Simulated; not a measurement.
# Magnetic state of V2CoO6 from several starts

Aim: find out whether V2CoO6 carries moments, and which collinear order costs least.

Main program and level: unnamed code; PBEsol with U = 3.5 eV on Co d and U = 3.2 eV on V d; plane-wave spin-polarised DFT, collinear, default PAW files, self-consistent single point.

Report form: the programs' logs are mostly left out.

## 1. The structure

It takes space group C2/m (No. 12, monoclinic). Conventional cell: a = 9.258 Å, b = 3.471 Å, c = 6.607 Å, α = 90.00°, β = 110.93°, γ = 90.00°. Nearest to V lie 5 O at 1.68 to 2.09 Å. Nearest to Co lie 6 O at 1.93 to 2.17 Å. Nearest to O lie 3 V at 1.84 to 2.09 Å. O has 1 V at 1.69 Å and 1 Co at 1.93 Å nearest. Nearest to O lie 1 V at 1.68 Å and 2 Co at 2.17 Å. Farther neighbours and most contacts between anions are not listed.

## 2. Run 1 (ferro +++)

The density is converged from the given moments; the state reached depends on that start.

All moments start parallel, the simplest order.

The input, input.yaml:

```yaml
crystal:
  lattice:
    - [4.6288819797, -1.7354577796, 0.0]
    - [4.6288819797, 1.7354577796, 0.0]
    - [-2.3602467713, 0.0, 6.1714482421]
  atoms:
    - { symbol: V, position: [0.69660828, 0.69660828, 0.16111729], spin: 2.0 }
    - { symbol: V, position: [0.30339172, 0.30339172, 0.83888271], spin: 2.0 }
    - { symbol: Co, position: [0.5, 0.5, 0.5], spin: 3.0 }
    - { symbol: O, position: [0.80774136, 0.80774136, 0.93549061] }
    - { symbol: O, position: [0.4618023, 0.4618023, 0.76874472] }
    - { symbol: O, position: [0.5381977, 0.5381977, 0.23125528] }
    - { symbol: O, position: [0.19225864, 0.19225864, 0.06450939] }
    - { symbol: O, position: [0.1487239, 0.1487239, 0.60708054] }
    - { symbol: O, position: [0.8512761, 0.8512761, 0.39291946] }
magnetization:
  spin_polarized: true
kpoints:
  mp_grid: { grid: [8, 8, 6] }
hamiltonian:
  xc: pbesol
  hubbard:
    sites: [{ species: Co, l: d, u_eff: 3.5 }, { species: V, l: d, u_eff: 3.2 }]
    projectors: ortho-atomic
scf:
  occupations: { method: fermi_dirac, width: 0.05 }
checkpoint:
  write: ground.run
  compress: false
  write_wavefunctions: false
  write_every: 100000
output:
  write_density: true
  write_potential: true
  elf: true
  volumetric_format: npy
```

Launch:

```console
$ dft run input.yaml --threads 4 --pin off --max-ram 15360MiB --backend cpu --events-out ev --progress --plain --runs-dir out
```

Elapsed: 7.7 min, on 4 threads of Arm Neoverse V2, shared host; peak memory 5.5 GiB; 30 min of CPU time.

Site moment by atom:

| atom | site moment (μB) |
| --- | --- |
| V1 | 0.07 |
| V2 | 0.07 |
| Co3 | 2.46 |
| O4 | 0.00 |
| O5 | 0.02 |
| O6 | 0.02 |
| O7 | 0.00 |
| O8 | 0.02 |
| O9 | 0.02 |

The run ends ferromagnetic, with moments up to 2.46 μB; some typed moments fell under 0.15 μB.

Spin density in the ac plane of the conventional cell at fractional y = 0.000, with atoms of V and Co and O within 0.2 Å of it.

Values in units of 1e0 e/Å³, 10 rows by 16 columns, each cell a mean:
```
0.0 0.0 0.0 0.0 0.0 0.0 0.0 0.0 0.0 0.0 0.0 0.0 0.0 0.0 0.0 0.0
0.0 0.0 0.0 0.0 0.1 0.1 0.0 0.0 0.0 0.0 0.0 0.0 0.0 0.0 0.0 0.0
0.0 0.0 0.0 0.0 0.0 0.0 0.0 0.0 0.0 0.0 0.0 0.0 0.0 0.0 0.0 0.0
0.0 0.0 0.0 0.0 0.0 0.0 0.0 0.1 0.3 0.1 0.0 0.0 0.0 0.0 0.0 0.0
0.0 0.0 0.0 0.0 0.0 0.0 0.1 2.2 4.4 0.2 0.0 0.0 0.0 0.0 0.0 0.0
0.0 0.0 0.0 0.0 0.0 0.0 0.0 1.9 2.1 0.2 0.0 0.0 0.0 0.0 0.0 0.0
0.0 0.0 0.0 0.0 0.0 0.0 0.0 0.1 0.0 0.0 0.0 0.0 0.0 0.0 0.0 0.0
0.0 0.0 0.0 0.0 0.0 0.0 0.0 0.0 0.0 0.0 0.0 0.1 0.0 0.0 0.0 0.0
0.0 0.0 0.0 0.0 0.0 0.0 0.0 0.0 0.0 0.0 0.1 0.1 0.0 0.0 0.0 0.0
0.0 0.0 0.0 0.0 0.0 0.0 0.0 0.0 0.0 0.0 0.0 0.0 0.0 0.0 0.0 0.0
```
Columns run along a (9.3 Å), rows up along c (6.6 Å), edges of the conventional cell, whose origin can differ from the input's. Atoms in or near the plane, at fractional coordinates: V at (0.70, 0.16), V at (0.30, 0.84), Co at (0.50, 0.50), O at (0.81, 0.94), O at (0.46, 0.77), O at (0.54, 0.23), O at (0.19, 0.06), O at (0.15, 0.61), O at (0.85, 0.39).

Valence density in the ac plane of the conventional cell at fractional y = 0.000, with atoms of V and Co and O within 0.2 Å of it. It is the smooth field of the valence electrons, not physical close to the nuclei.

Values in e/Å³, 10 rows by 16 columns, each cell a mean:
```
 0  0  1  1  2  4  1  0  0  0  0  1  5  5  1  0
 0  0  0  1 10 10  2  4  2  0  0  0  2  1  0  0
 0  0  1  2  3  2  3  6  2  0  0  0  0  0  0  0
 0  2  6  3  0  0  1  1  1  1  0  0  0  0  0  0
 0  2  3  1  0  0  0 10 23  2  0  0  0  0  1  0
 0  0  0  0  0  0  1 11 10  1  0  0  1  4  3  0
 0  0  0  0  0  0  0  1  1  2  0  0  2  5  2  0
 0  0  0  0  0  0  0  1  6  4  2  6  2  1  0  0
 0  0  1  3  1  0  0  1  2  1  7 11  2  0  0  0
 0  0  4  5  1  0  0  0  0  0  2  1  1  2  1  0
```
Columns run along a (9.3 Å), rows up along c (6.6 Å), edges of the conventional cell, whose origin can differ from the input's. Atoms in or near the plane, at fractional coordinates: V at (0.70, 0.16), V at (0.30, 0.84), Co at (0.50, 0.50), O at (0.81, 0.94), O at (0.46, 0.77), O at (0.54, 0.23), O at (0.19, 0.06), O at (0.15, 0.61), O at (0.85, 0.39).

ELF in the ac plane of the conventional cell at fractional y = 0.000, with atoms of V and Co and O within 0.2 Å of it. It is the smooth field of the valence electrons, not physical close to the nuclei.

Ten even steps from '0' (0.01) to '9' (0.95), each cell a mean:
```
02688742442022100048657740
01355236773367620168657620
00011167764688830168886300
00012267745658730146753000
00366445347668620012210000
02687741157875200000000000
15865772145532121000000000
15866861011146532000023320
15888730001389731000368762
02565200012588410002788873
00111000012343233114865773
00000000001114676214766861
00000010000257776223578630
00002443101586475466334200
00036786301687764777410000
00267787401688735776212200
01586477300355315753367630
02787784100011001214888840
```
Columns run along a (9.3 Å), rows up along c (6.6 Å), edges of the conventional cell, whose origin can differ from the input's. Atoms in or near the plane, at fractional coordinates: V at (0.70, 0.16), V at (0.30, 0.84), Co at (0.50, 0.50), O at (0.81, 0.94), O at (0.46, 0.77), O at (0.54, 0.23), O at (0.19, 0.06), O at (0.15, 0.61), O at (0.85, 0.39).

## 3. Order 2, typed as ferri +−+

Opposed moments come next; the k mesh has the same density, so that energies compare.

To compare like with like, the orbital state of the lowest run so far is carried over.

The input, input.yaml:

```yaml
crystal:
  lattice:
    - [4.6288819797, -1.7354577796, 0.0]
    - [4.6288819797, 1.7354577796, 0.0]
    - [-2.3602467713, 0.0, 6.1714482421]
  atoms:
    - { symbol: V, position: [0.69660828, 0.69660828, 0.16111729], spin: 2.0 }
    - { symbol: V, position: [0.30339172, 0.30339172, 0.83888271], spin: -2.0 }
    - { symbol: Co, position: [0.5, 0.5, 0.5], spin: 3.0 }
    - { symbol: O, position: [0.80774136, 0.80774136, 0.93549061] }
    - { symbol: O, position: [0.4618023, 0.4618023, 0.76874472] }
    - { symbol: O, position: [0.5381977, 0.5381977, 0.23125528] }
    - { symbol: O, position: [0.19225864, 0.19225864, 0.06450939] }
    - { symbol: O, position: [0.1487239, 0.1487239, 0.60708054] }
    - { symbol: O, position: [0.8512761, 0.8512761, 0.39291946] }
magnetization:
  spin_polarized: true
kpoints:
  mp_grid: { grid: [8, 8, 6] }
hamiltonian:
  xc: pbesol
  hubbard:
    occupation_matrices:
      a0_more:
        matrix:
          - [0.3402, -0.0261, 0.0, -0.0089, 0.0]
          - [-0.0261, 0.3628, 0.0, -0.0008, 0.0]
          - [0.0, 0.0, 0.2896, 0.0, -0.0122]
          - [-0.0089, -0.0008, 0.0, 0.3654, 0.0]
          - [0.0, 0.0, -0.0122, 0.0, 0.3112]
      a0_less:
        matrix:
          - [0.3077, -0.0298, 0.0, 0.0027, 0.0]
          - [-0.0298, 0.3492, 0.0, 0.0035, 0.0]
          - [0.0, 0.0, 0.2484, 0.0, 0.0131]
          - [0.0027, 0.0035, 0.0, 0.3488, 0.0]
          - [0.0, 0.0, 0.0131, 0.0, 0.3081]
      a1_more:
        matrix:
          - [0.3402, -0.0261, 0.0, -0.0089, 0.0]
          - [-0.0261, 0.3628, 0.0, -0.0008, 0.0]
          - [0.0, 0.0, 0.2896, 0.0, -0.0122]
          - [-0.0089, -0.0008, 0.0, 0.3654, 0.0]
          - [0.0, 0.0, -0.0122, 0.0, 0.3112]
      a1_less:
        matrix:
          - [0.3077, -0.0298, 0.0, 0.0027, 0.0]
          - [-0.0298, 0.3492, 0.0, 0.0035, 0.0]
          - [0.0, 0.0, 0.2484, 0.0, 0.0131]
          - [0.0027, 0.0035, 0.0, 0.3488, 0.0]
          - [0.0, 0.0, 0.0131, 0.0, 0.3081]
      a2_more:
        matrix:
          - [0.9858, -0.0123, 0.0, -0.0047, 0.0]
          - [-0.0123, 0.9801, 0.0, -0.0045, 0.0]
          - [0.0, 0.0, 0.9879, 0.0, 0.0016]
          - [-0.0047, -0.0045, 0.0, 0.9938, 0.0]
          - [0.0, 0.0, 0.0016, 0.0, 0.9844]
      a2_less:
        matrix:
          - [0.1253, -0.0379, 0.0, 0.1245, 0.0]
          - [-0.0379, 0.572, 0.0, -0.4172, 0.0]
          - [0.0, 0.0, 0.6941, 0.0, 0.4009]
          - [0.1245, -0.4172, 0.0, 0.5358, 0.0]
          - [0.0, 0.0, 0.4009, 0.0, 0.38]
    sites:
      - { site: 0, l: d, u_eff: 3.2, starting_ns: [{ spin: up, occupation_matrix: a0_more }, { spin: down, occupation_matrix: a0_less }] }
      - { site: 1, l: d, u_eff: 3.2, starting_ns: [{ spin: up, occupation_matrix: a1_less }, { spin: down, occupation_matrix: a1_more }] }
      - { site: 2, l: d, u_eff: 3.5, starting_ns: [{ spin: up, occupation_matrix: a2_more }, { spin: down, occupation_matrix: a2_less }] }
    projectors: ortho-atomic
scf:
  occupations: { method: fermi_dirac, width: 0.05 }
  lower_state_search: "off"
checkpoint:
  write: ground.run
  compress: false
  write_wavefunctions: false
  write_every: 100000
```

Wall time 52 s (4 threads); peak memory 1.2 GiB; 3.4 min of CPU time.

Site moment by atom:

| atom | site moment (μB) |
| --- | --- |
| V1 | 0.07 |
| V2 | 0.07 |
| Co3 | 2.46 |
| O4 | 0.00 |
| O5 | 0.02 |
| O6 | 0.02 |
| O7 | 0.00 |
| O8 | 0.02 |
| O9 | 0.02 |

The run ends ferromagnetic, with moments up to 2.46 μB; some typed moments fell under 0.15 μB.

## 4. Run 3 (ferri ++−)

To compare like with like, the orbital state of the lowest run so far is carried over.

Changes to input.yaml since step 3:

```diff
@@ -7,4 +7,4 @@
     - { symbol: V, position: [0.69660828, 0.69660828, 0.16111729], spin: 2.0 }
-    - { symbol: V, position: [0.30339172, 0.30339172, 0.83888271], spin: -2.0 }
-    - { symbol: Co, position: [0.5, 0.5, 0.5], spin: 3.0 }
+    - { symbol: V, position: [0.30339172, 0.30339172, 0.83888271], spin: 2.0 }
+    - { symbol: Co, position: [0.5, 0.5, 0.5], spin: -3.0 }
     - { symbol: O, position: [0.80774136, 0.80774136, 0.93549061] }
@@ -67,4 +67,4 @@
       - { site: 0, l: d, u_eff: 3.2, starting_ns: [{ spin: up, occupation_matrix: a0_more }, { spin: down, occupation_matrix: a0_less }] }
-      - { site: 1, l: d, u_eff: 3.2, starting_ns: [{ spin: up, occupation_matrix: a1_less }, { spin: down, occupation_matrix: a1_more }] }
-      - { site: 2, l: d, u_eff: 3.5, starting_ns: [{ spin: up, occupation_matrix: a2_more }, { spin: down, occupation_matrix: a2_less }] }
+      - { site: 1, l: d, u_eff: 3.2, starting_ns: [{ spin: up, occupation_matrix: a1_more }, { spin: down, occupation_matrix: a1_less }] }
+      - { site: 2, l: d, u_eff: 3.5, starting_ns: [{ spin: up, occupation_matrix: a2_less }, { spin: down, occupation_matrix: a2_more }] }
     projectors: ortho-atomic
```

It took 27 s on 4 threads; peak memory 1.2 GiB; 1.7 min of CPU time.

Site moment by atom:

| atom | site moment (μB) |
| --- | --- |
| V1 | -0.07 |
| V2 | -0.07 |
| Co3 | -2.46 |
| O4 | 0.00 |
| O5 | -0.02 |
| O6 | -0.02 |
| O7 | 0.00 |
| O8 | -0.02 |
| O9 | -0.02 |

The run ends ferromagnetic, with moments up to 2.46 μB; some typed moments fell under 0.15 μB.

## 5. Ranking

Lowest of the starts tried; no proof of the ground state; magnetic atoms are those with over 0.25 μB in the lowest state with moments; «order kept» is no where a typed moment turned over or fell under 0.15 μB. Ranking, by row:

| typed order | final state | order kept | energy over the lowest (meV an atom) | energy (meV a magnetic atom) | largest moment (μB) | net moment (μB a cell) | atoms |
| --- | --- | --- | --- | --- | --- | --- | --- |
| ferro +++ | ferromagnetic | no | 0 | 0 | 2.46 | 3 | 9 |
| ferri ++- | ferromagnetic | no | 0 | 0 | 2.46 | -3 | 9 |
| ferri +-+ | ferromagnetic | no | 0 | 0 | 2.46 | 3 | 9 |

## 6. Outcome

```json
{
  "lowest state found": "ferromagnetic (typed ferro +++)",
  "largest site moment in that state": "2.46 μB",
  "net moment a cell in that state": "3 μB"
}
```

What this shows: Of the runs that finished, the ferromagnetic state from the start «ferro +++» lies lowest, with moments up to 2.46 μB. A coupling run on the lowest state with moments reads a negative rotation (-1.1 meV a cell at q = (0.00, 0.00, -0.50) of its cell, a point of a coarse mesh), so another order, collinear or not, may lie lower; for orders in the ranking the self-consistent energies outweigh this reading.

To bear in mind: Only 1 distinct end states were reached, which is no proof of the ground state: further patterns and wavevectors are not in the ranking. The cell is a computed entry of a database, at its computed volume; whether it is the phase that this substance takes at low temperature was not checked, so the results belong to this structure alone.

[Logs and program files are shortened in this print: banners, set-up blocks, solver, clock and traceback lines can be left out without a mark of their own.]

[Logs are printed without paths, hosts, clocks, repeated set-up lines and the standing remarks that a program may print on its own settings, such as how far it seeks lower states.]

[Hosts, paths, dates, database ids (printed as entryN), source tags and the programs' standing remarks are cut or masked in the printed files.]

[Where a cell is said to come from a database of computed structures, the database is the Materials Project.]
